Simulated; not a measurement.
# Relaxing R-3 (COD entry) BaTiB2O6, displaced supercell (120 atoms), part 2 of 2

Wanted: the relaxed structure of R-3 (COD entry) BaTiB2O6, displaced supercell (120 atoms) and its electronic structure.

Kohn-Sham DFT, PBE, PAW (set soft_2), plane waves.

The cell: 12 Ba, 12 Ti, 24 B and 72 O. Only the Γ point is sampled, in a cell whose shortest periodic width is 9 Å. No spin–orbit coupling is included.

So far. Step 3 (Relaxation): The relaxation changed the energy by -42.7 meV/atom, and atoms moved by 0.12 Å r.m.s., 0.23 Å at most.

## Step 5: Single point at the relaxed geometry

The electronic structure is read at the final geometry, in a run of its own.

input.yaml reads:

```yaml
crystal:
  lattice:
    - [10.041, -0.0502, 0.0]
    - [-5.06398, 8.72086, 0.0]
    - [0.0, 0.0, 16.3844]
  atoms:
    - { symbol: Ba, position: [0.99886, 0.99918, 0.99957] }
    - { symbol: Ba, position: [0.33332, 0.16594, 0.33261] }
    - { symbol: Ba, position: [0.16604, 0.33242, 0.6664] }
    - { symbol: Ti, position: [0.16642, 0.33244, 0.1666] }
    - { symbol: Ti, position: [0.49957, 0.99936, 0.49935] }
    - { symbol: Ti, position: [0.33243, 0.1659, 0.83372] }
    - { symbol: B, position: [0.99996, 0.99897, 0.23386] }
    - { symbol: B, position: [0.33384, 0.16729, 0.56741] }
    - { symbol: B, position: [0.16521, 0.33202, 0.90064] }
    - { symbol: B, position: [0.99969, 0.99962, 0.76601] }
    - { symbol: B, position: [0.33217, 0.166, 0.09905] }
    - { symbol: B, position: [0.16711, 0.33348, 0.43258] }
    - { symbol: O, position: [0.04922, 0.15345, 0.23704] }
    - { symbol: O, position: [0.34567, 0.39267, 0.23638] }
    - { symbol: O, position: [0.10625, 0.45063, 0.2373] }
    - { symbol: O, position: [0.38363, 0.3219, 0.57077] }
    - { symbol: O, position: [0.17831, 0.06191, 0.5713] }
    - { symbol: O, position: [0.43853, 0.11752, 0.56951] }
    - { symbol: O, position: [0.21397, 0.48638, 0.90325] }
    - { symbol: O, position: [0.00981, 0.22595, 0.90377] }
    - { symbol: O, position: [0.27073, 0.28336, 0.90392] }
    - { symbol: O, position: [0.45175, 0.34525, 0.76399] }
    - { symbol: O, position: [0.15483, 0.10645, 0.76298] }
    - { symbol: O, position: [0.39313, 0.04774, 0.76359] }
    - { symbol: O, position: [0.28379, 0.01176, 0.09618] }
    - { symbol: O, position: [0.48732, 0.27281, 0.09618] }
    - { symbol: O, position: [0.22613, 0.2141, 0.09604] }
    - { symbol: O, position: [0.11971, 0.17937, 0.43] }
    - { symbol: O, position: [0.32216, 0.44071, 0.42958] }
    - { symbol: O, position: [0.06032, 0.38057, 0.42941] }
    - { symbol: Ba, position: [0.9984, 0.49825, 0.99955] }
    - { symbol: Ba, position: [0.33412, 0.66697, 0.33289] }
    - { symbol: Ba, position: [0.16685, 0.83331, 0.66636] }
    - { symbol: Ti, position: [0.16599, 0.83224, 0.16622] }
    - { symbol: Ti, position: [0.50101, 0.50037, 0.49975] }
    - { symbol: Ti, position: [0.33192, 0.66503, 0.83277] }
    - { symbol: B, position: [0.00025, 0.49872, 0.23354] }
    - { symbol: B, position: [0.33349, 0.66606, 0.56659] }
    - { symbol: B, position: [0.16561, 0.83189, 0.90054] }
    - { symbol: B, position: [0.99812, 0.49836, 0.76549] }
    - { symbol: B, position: [0.33203, 0.66583, 0.09895] }
    - { symbol: B, position: [0.16649, 0.83269, 0.43223] }
    - { symbol: O, position: [0.04844, 0.65292, 0.23628] }
    - { symbol: O, position: [0.34459, 0.89281, 0.23656] }
    - { symbol: O, position: [0.10501, 0.94967, 0.23717] }
    - { symbol: O, position: [0.38089, 0.82016, 0.5692] }
    - { symbol: O, position: [0.17842, 0.55887, 0.56946] }
    - { symbol: O, position: [0.44028, 0.61903, 0.56981] }
    - { symbol: O, position: [0.21419, 0.98621, 0.90362] }
    - { symbol: O, position: [0.01029, 0.72546, 0.90391] }
    - { symbol: O, position: [0.27126, 0.78336, 0.90308] }
    - { symbol: O, position: [0.44875, 0.84399, 0.76218] }
    - { symbol: O, position: [0.15348, 0.60438, 0.76219] }
    - { symbol: O, position: [0.39323, 0.54704, 0.76303] }
    - { symbol: O, position: [0.28369, 0.51159, 0.09629] }
    - { symbol: O, position: [0.48727, 0.77249, 0.09598] }
    - { symbol: O, position: [0.22617, 0.71412, 0.09578] }
    - { symbol: O, position: [0.11761, 0.67835, 0.42867] }
    - { symbol: O, position: [0.3218, 0.93895, 0.42851] }
    - { symbol: O, position: [0.06108, 0.88158, 0.43049] }
    - { symbol: Ba, position: [0.49854, 0.9986, 0.9996] }
    - { symbol: Ba, position: [0.8331, 0.16617, 0.33287] }
    - { symbol: Ba, position: [0.66575, 0.33267, 0.66619] }
    - { symbol: Ti, position: [0.66636, 0.33308, 0.16608] }
    - { symbol: Ti, position: [0.00068, 0.00057, 0.50009] }
    - { symbol: Ti, position: [0.83183, 0.16555, 0.83275] }
    - { symbol: B, position: [0.4998, 0.99931, 0.23341] }
    - { symbol: B, position: [0.83263, 0.16652, 0.56682] }
    - { symbol: B, position: [0.66543, 0.33275, 0.90042] }
    - { symbol: B, position: [0.4982, 0.99848, 0.76573] }
    - { symbol: B, position: [0.83234, 0.16657, 0.09893] }
    - { symbol: B, position: [0.66616, 0.33309, 0.43215] }
    - { symbol: O, position: [0.54846, 0.15361, 0.23606] }
    - { symbol: O, position: [0.84505, 0.39195, 0.23602] }
    - { symbol: O, position: [0.607, 0.45166, 0.23675] }
    - { symbol: O, position: [0.88085, 0.32078, 0.56942] }
    - { symbol: O, position: [0.67739, 0.05996, 0.57034] }
    - { symbol: O, position: [0.93852, 0.11835, 0.56973] }
    [... 36 atom lines left out ...]
    - { symbol: O, position: [0.78396, 0.51227, 0.09592] }
    - { symbol: O, position: [0.98766, 0.77316, 0.09611] }
    - { symbol: O, position: [0.72675, 0.71506, 0.09551] }
    - { symbol: O, position: [0.61912, 0.6794, 0.42952] }
    - { symbol: O, position: [0.82268, 0.94032, 0.42931] }
    - { symbol: O, position: [0.56154, 0.88194, 0.42941] }
kpoints:
  mp_grid: { grid: [1, 1, 1] }
hamiltonian:
  xc: pbe
scf:
  occupations: { method: fixed }
output:
  forces: true
  stress: true
  populations: true
  dos:
    method: { smearing: { sigma: 0.15 } }
    de: 0.1
    projected: { site_lists: { B: [B], Ba: [Ba], O: [O], Ti: [Ti] } }
  eigenvalues: true
  write_density: true
  write_potential: true
  volumetric_format: npy
  elf: true
```

Launch:

```bash
$ dft run input.yaml --threads 4 --pin off --max-ram 8192MiB --backend cpu --events-out ev --progress --plain --runs-dir out
```

Numbers of over 12 decimals in the logs are rounded to 6 here.

The log of the run:

```text
[...]
Crystal: 120 atoms, lattice volume = 1430.554 Å³
Basis set: ecut = 420 eV, 27917 PW (Γ), exchange–correlation on 144×144×240 points (8 copies of the dense FFT grid, shifted against one another)
Bands: 504, of which v1, the nominal top of the filled ones, is band 384 counted from 1 (383 counted from 0)
Symmetry: 1 space group operations
[...]
k-points: 1
[...]
SCF iter   1: F=—  HF=-146145.560244 eV  |F-HF|=—  |Δ(HF+E_count)|=         —  Δρ=3.22e-3  dr2=1.47e-1  ethr=1.77e-3  ⟨swp⟩=4.0  Hψ=1797  notcnv=0  defer=117
[...]
SCF iter   8: F=-146145.567295 eV  HF=-146145.567295 eV  |F-HF|=2.94e-9  |Δ(HF+E_count)|=   1.05e-8  Δρ=2.56e-6  dr2=7.97e-8  ethr=1.30e-11  ⟨swp⟩=21.0  Hψ=5299  notcnv=0
SCF 1 converged in 8 iterations: F = -146145.567295 eV  dr2 = 7.97e-8
[...]
SCF converged after 8 iterations
Free energy (F): -146145.567295 eV
[...]
Internal energy: -146145.567295 eV  (E = F + TS)
E sigma→0 (E₀):  -146145.567295 eV
Fermi energy:    6.644239 eV
[...]
--- Forces (eV/Å), atoms counted from 1 ---
  atom   1  Ba    -0.00321927    -0.00376664     0.00230711
  atom   2  Ba    -0.00127627     0.00507616     0.01174498
  atom   3  Ba    -0.00097156     0.00456651    -0.00651699
  atom   4  Ti    -0.01494699     0.01523727     0.00187536
  atom   5  Ti     0.00284957     0.02977630     0.00505087
  atom   6  Ti     0.00689796     0.00016156     0.00525091
  atom   7  B     -0.00942440    -0.00493822    -0.00501994
  atom   8  B     -0.00688931     0.00631977     0.00003315
  atom   9  B     -0.01262935    -0.00476041    -0.00818826
  atom  10  B     -0.01258072     0.00195761     0.01293090
  atom  11  B      0.00019454     0.00005284     0.01405662
  atom  12  B      0.00842018     0.00550073     0.00633478
  atom  13  O      0.00495288    -0.00625708     0.00213866
  atom  14  O     -0.00583701    -0.00723273     0.00825307
[...]
atom 119  O     -0.00350143    -0.00994491    -0.00606648
  atom 120  O      0.00503724    -0.00284229    -0.00156671
  max |Σ_I F_I| component: 9.21e-6 eV/Å
--- Stress (GPa, compression-positive) ---
        4.081277       0.977398       0.140262
        0.977349       4.078912       0.151185
        0.140261       0.151189       3.832478
  P = ⅓ Tr σ = 3.9976 GPa (39.976 kbar)
--- Band table (eV) ---
[...]
--- Löwdin populations: 120 sites ---
  site symbol       q [e]
     0     Ba      8.1523
     1     Ba      8.1523
     2     Ba      8.1525
[...]
119      O      6.6311
  spilling = 0.007724 (of n_electrons = 768.000000)
```

Run time: 35 s. Hardware: 4 threads of Arm Neoverse V2, shared host; peak memory 2.3 GiB.

The run gave:

| Item | Value |
| --- | --- |
| free energy | -146145.5673 eV |
| free energy per atom | -1217.8797 eV/atom |
| SCF cycles | 8 |
| pressure | 3.998 GPa |
| r.m.s. force component | 0.0076 eV/Å |
| longest force | 0.03034 eV/Å |
| Fermi energy | 6.644 eV |
| gap (highest filled to lowest empty level) | 2.604 eV |
| spilling of the projection | 0.007724 |

Löwdin charges by element (they lack the spilled electrons, 0.049 e an atom on average):

| element | coordination | atoms | mean charge (e) | spread | least | most |
| --- | --- | --- | --- | --- | --- | --- |
| B | all | 24 | 0.495 | 4.0e-4 | 0.495 | 0.496 |
| Ba | all | 12 | 1.85 | 3.0e-4 | 1.85 | 1.85 |
| O | all | 72 | -0.628 | 0.0026 | -0.634 | -0.624 |
| Ti | all | 12 | 1.43 | 5.0e-4 | 1.43 | 1.43 |

Density of states as counts of states in windows of 1 eV (from the Fermi level), total and the larger projections:

```
from (eV)  to (eV)  total   O p  Ti d   B p
      -10       -9    9.3   0.4   0.0   0.1
       -9       -8    0.0   0.0   0.0   0.0
       -8       -7    0.2   0.1   0.0   0.0
       -7       -6   28.7  19.9   2.4   0.3
       -6       -5   65.7  45.9   6.0   6.6
       -5       -4   73.4  53.8   2.0  10.7
       -4       -3   31.9  22.5   2.5   5.0
       -3       -2   66.8  54.9   7.5   1.3
       -2       -1   99.3  91.4   2.9   0.9
       -1        0   64.4  61.8   0.7   0.2
        0        1    1.6   1.5   0.0   0.0
        1        2    0.0   0.0   0.0   0.0
        2        3   35.8   3.2  29.9   1.7
        3        4   36.2   6.5  28.1   0.2
        4        5   17.9   2.3  10.0   3.0
```

With fixed occupations the program's Fermi level is the highest filled level; weight inside the gap is the broadening of levels at its edges.

Between -26 and -10 eV lie 231 more states.

The stored curve holds about 672 of the 768 electrons; the rest, give or take the few that broadening carries across the Fermi level, lie in deeper levels below its range.

The levels nearest the highest filled one (over half full), pooled over k-points and spins:

```csv
level less the highest filled one (eV),occupation
-0.298,2
-0.277,2
-0.191,2
-0.129,2
-0.0016,2
0,2
2.60,0
2.62,0
2.62,0
2.84,0
2.84,0
2.85,0
```

Valence density in the ac plane at fractional y = 0.001, with atoms of Ba and Ti and B and O within 0.2 Å of it. It is the smooth field of the valence electrons, not physical close to the nuclei.

Ten steps, logarithmic in the rise over the least value, from '0' (0.0 e/Å³) to '9' (8.0 e/Å³), each cell a mean:
```
5653222211245556532222102455
4322478742113444224787421134
0012589852000000025898520000
0001244421110000012444211100
3332111124544333321111245443
3443211246876434442112478764
3332111134554333321111245543
0000011111110000000111111100
0001221110000000012211100000
0135653111221101356531112211
5446653112233454467631122334
9853321001237998533210012379
9852110124446898421101244468
3223211246753332232112467533
0011111234432000111112344320
0000011111100000000111111000
1112211110011111122111100111
3456642111233334566421112333
3567752111344435677531123344
2233321111112222333221111122
0000124664210000001246642100
1100137997411111001479974211
5431124665334554311246653345
4553101111246545531011112465
```
Columns run along a (10.0 Å), rows up along c (16.4 Å). Atoms in or near the plane, at fractional coordinates: Ba at (0.00, 0.00), Ti at (0.50, 0.50), B at (0.00, 0.23), B at (0.00, 0.77), O at (0.28, 0.10), O at (0.21, 0.90), Ba at (0.50, 0.00), Ti at (0.00, 0.50), B at (0.50, 0.23), B at (0.50, 0.77), O at (0.78, 0.10), O at (0.71, 0.90).

Electrostatic potential energy in the ac plane at fractional y = 0.001, with atoms of Ba and Ti and B and O within 0.2 Å of it. With pseudopotentials it is smooth inside the atoms' cores, unlike the true potential.

Ten even steps from '0' (-34 eV) to '9' (12 eV), each cell a mean:
```
0147999999852001379999998520
5689843589987666898535999876
9999820289999999997202899999
9999998899999999999988999999
4689999999888546899999998885
0179999994124001799999941240
5789999998788557899999987786
9999998899999999999988999999
9999999899999999999998999999
9998689999999999986899999999
5676579999997656854799999976
0148999999972001489999999730
1258999999873112589999998741
7899999985478778999999854787
9999999998899999999999988999
9999998899999999999988999999
9999999899999999999998999999
2575689999997325756899999973
0253389999985002533899999850
7899999999998778999999999997
9999998668999999999986689999
8999994003999989999940049999
4578998668986445789986689864
0037999999851000379999998510
```
Columns run along a (10.0 Å; values clipped at the 3rd and 97th percentile), rows up along c (16.4 Å). Atoms in or near the plane, at fractional coordinates: Ba at (0.00, 0.00), Ti at (0.50, 0.50), B at (0.00, 0.23), B at (0.00, 0.77), O at (0.28, 0.10), O at (0.21, 0.90), Ba at (0.50, 0.00), Ti at (0.00, 0.50), B at (0.50, 0.23), B at (0.50, 0.77), O at (0.78, 0.10), O at (0.71, 0.90).

Mean Löwdin charges: B +0.50, Ba +1.85, O -0.63, Ti +1.43 e (they miss 0.77 % of the electrons, so they add up to more than the cell's charge). The largest share in the top eV of filled states is O p (97 % of the projected weight), and in the lowest eV of empty states Ti d (82 % of the projected weight).

The surroundings of Ba33, one of the 12 Ba atoms, nearest first, numbered as they follow in the input and with coordinates relative to it.

| atom | x | y | z | distance (Å) | Löwdin charge (e) |
| --- | --- | --- | --- | --- | --- |
| Ba33 | 0.00 | 0.00 | 0.00 | 0.00 | 1.85 |
| O108 | -1.18 | -1.86 | -1.59 | 2.72 | -0.63 |
| O24 | 1.19 | 1.86 | 1.59 | 2.72 | -0.63 |
| O46 | 2.22 | -0.13 | -1.59 | 2.73 | -0.63 |
| O112 | -2.22 | 0.12 | 1.59 | 2.73 | -0.63 |
| O17 | -1.04 | 1.99 | -1.56 | 2.74 | -0.63 |
| O53 | 1.03 | -2.00 | 1.57 | 2.74 | -0.63 |
| O52 | 2.78 | 0.08 | 1.57 | 3.19 | -0.63 |
| O106 | -2.79 | -0.09 | -1.57 | 3.20 | -0.63 |
| O18 | 1.29 | 2.46 | -1.59 | 3.20 | -0.63 |
| O114 | -1.30 | -2.48 | 1.59 | 3.22 | -0.63 |
| O23 | -1.50 | 2.38 | 1.58 | 3.23 | -0.62 |
| O47 | 1.51 | -2.39 | -1.59 | 3.24 | -0.62 |

## Step 6: Changed: scf.convergence.dr2_threshold = 1e-08

Changed here: scf.convergence.dr2_threshold = 1e-08.

input.yaml reads:

```yaml
crystal:
  lattice:
    - [10.041, -0.0502, 0.0]
    - [-5.06398, 8.72086, 0.0]
    - [0.0, 0.0, 16.3844]
  atoms:
    [... the 120 atom lines of step 2 ...]
kpoints:
  mp_grid: { grid: [1, 1, 1], shift: [0.0, 0.0, 0.0] }
hamiltonian:
  xc: pbe
scf:
  occupations: { method: fixed }
  convergence: { dr2_threshold: 1.0e-08 }
output:
  forces: true
  stress: true
  populations: intrinsic
  dos:
    method: { smearing: { sigma: 0.1 } }
    de: 0.1
    projected: { site_lists: { B: [B], Ba: [Ba], O: [O], Ti: [Ti] } }
  eigenvalues: true
```

The log of the run:

```text
[...]
Crystal: 120 atoms, lattice volume = 1430.554 Å³
Basis set: ecut = 420 eV, 27917 PW (Γ), exchange–correlation on 144×144×240 points (8 copies of the dense FFT grid, shifted against one another)
Bands: 504, of which v1, the nominal top of the filled ones, is band 384 counted from 1 (383 counted from 0)
Symmetry: 1 space group operations
[...]
k-points: 1
[...]
SCF iter   1: F=—  HF=-146140.458695 eV  |F-HF|=—  |Δ(HF+E_count)|=         —  Δρ=3.68e-3  dr2=2.27e-1  ethr=1.77e-3  ⟨swp⟩=5.0  Hψ=1786  notcnv=0  defer=116
[...]
SCF iter  12: F=-146140.445656 eV  HF=-146140.445656 eV  |F-HF|=2.91e-11  |Δ(HF+E_count)|=   1.28e-9  Δρ=3.71e-7  dr2=1.83e-9  ethr=1.30e-12  ⟨swp⟩=19.0  Hψ=3907  notcnv=0
SCF 1 converged in 12 iterations: F = -146140.445656 eV  dr2 = 1.83e-9
[...]
SCF converged after 12 iterations
Free energy (F): -146140.445656 eV
[...]
Internal energy: -146140.445656 eV  (E = F + TS)
E sigma→0 (E₀):  -146140.445656 eV
Fermi energy:    7.422139 eV
[...]
--- Forces (eV/Å), atoms counted from 1 ---
  atom   1  Ba     0.10756104    -0.08789068    -0.13826929
  atom   2  Ba     0.36079770     0.01956419    -0.18234317
  atom   3  Ba    -0.10586825    -0.49732175    -0.22589534
  atom   4  Ti     0.15693295    -0.79191091     1.77797121
  atom   5  Ti    -0.61879020     0.18078876    -0.54763229
  atom   6  Ti     0.21115002    -1.26927732    -0.81187644
  atom   7  B      0.45818439     0.20703131    -0.74777061
  atom   8  B      0.84146759    -1.20154583    -0.35092451
  atom   9  B     -0.12922649    -2.27017159     0.72970715
  atom  10  B      0.20724659     1.35890078    -0.08655313
  atom  11  B      1.76991872    -1.49757141    -0.40378422
  atom  12  B     -0.34009955    -1.59954062    -0.12339599
  atom  13  O      0.24665951    -0.47887818     0.40747966
  atom  14  O     -1.26356744    -0.78703167     0.07370291
[...]
atom 119  O     -1.83658679    -1.56290989    -1.21940316
  atom 120  O      1.63641975    -1.49271815    -0.84862636
  max |Σ_I F_I| component: 8.51e-6 eV/Å
--- Stress (GPa, compression-positive) ---
        7.749245       1.625689       0.159869
        1.625659       7.756419       0.235661
        0.159872       0.235662       5.237208
  P = ⅓ Tr σ = 6.9143 GPa (69.143 kbar)
--- Band table (eV) ---
[...]
--- intrinsic populations: 120 sites ---
  site symbol       q [e]
     0     Ba      8.1451
     1     Ba      8.1465
     2     Ba      8.1458
[...]
119      O      6.6898
  spilling = 0.000000 (of n_electrons = 768.000000)
```

Elapsed: 38 s, on 4 threads; peak memory 2.3 GiB.

Geometry and reference: those of the single point at the start.

Forces differ from those of the single point at the start by 0.014 meV/Å r.m.s., 0.0013 % of their size. It took 1.1 times the reference's time (shared host, so rough).

## Step 7: Summary of results

```yaml
energy_change_in_the_relaxation: -42.68 meV/atom
r_m_s_displacement: 0.122 Å
largest_displacement: 0.225 Å
free_energy_per_atom: -1217.8797 eV/atom
density: 4.218 g/cm³
pressure: 3.998 GPa
r_m_s_force_component: 0.0076 eV/Å
spacing_of_highest_filled_and_lowest_empty_level: 2.604 eV
wall_time_of_the_4_dft_runs: 3.8 min
```

**Reading.** Relaxation lowers the energy by 42.7 meV/atom and moves atoms by 0.12 Å r.m.s.; the r.m.s. force component goes from 1.1 to 0.0076 eV/Å, the pressure goes from 6.9 to 4.0 GPa, and the gap from 1.58 to 2.60 eV. From the first step to the last the energy fell by 5.122 eV, and the largest move was 0.23 Å (O78). Between filled and empty levels lie 2.60 eV at Γ alone; the mesh holds the band edges only if they fold onto it, so the gap at this level can be narrower or closed.

**Limits.** The pressure of 4.0 GPa shows the cell to be compressed for this functional.

[Logs are printed without paths, hosts, clocks, repeated set-up lines and the standing remarks that a program may print on its own settings, such as how far it seeks lower states.]

[Hosts, paths, dates, database ids (printed as entryN), source tags and the programs' standing remarks are cut or masked in the printed files.]
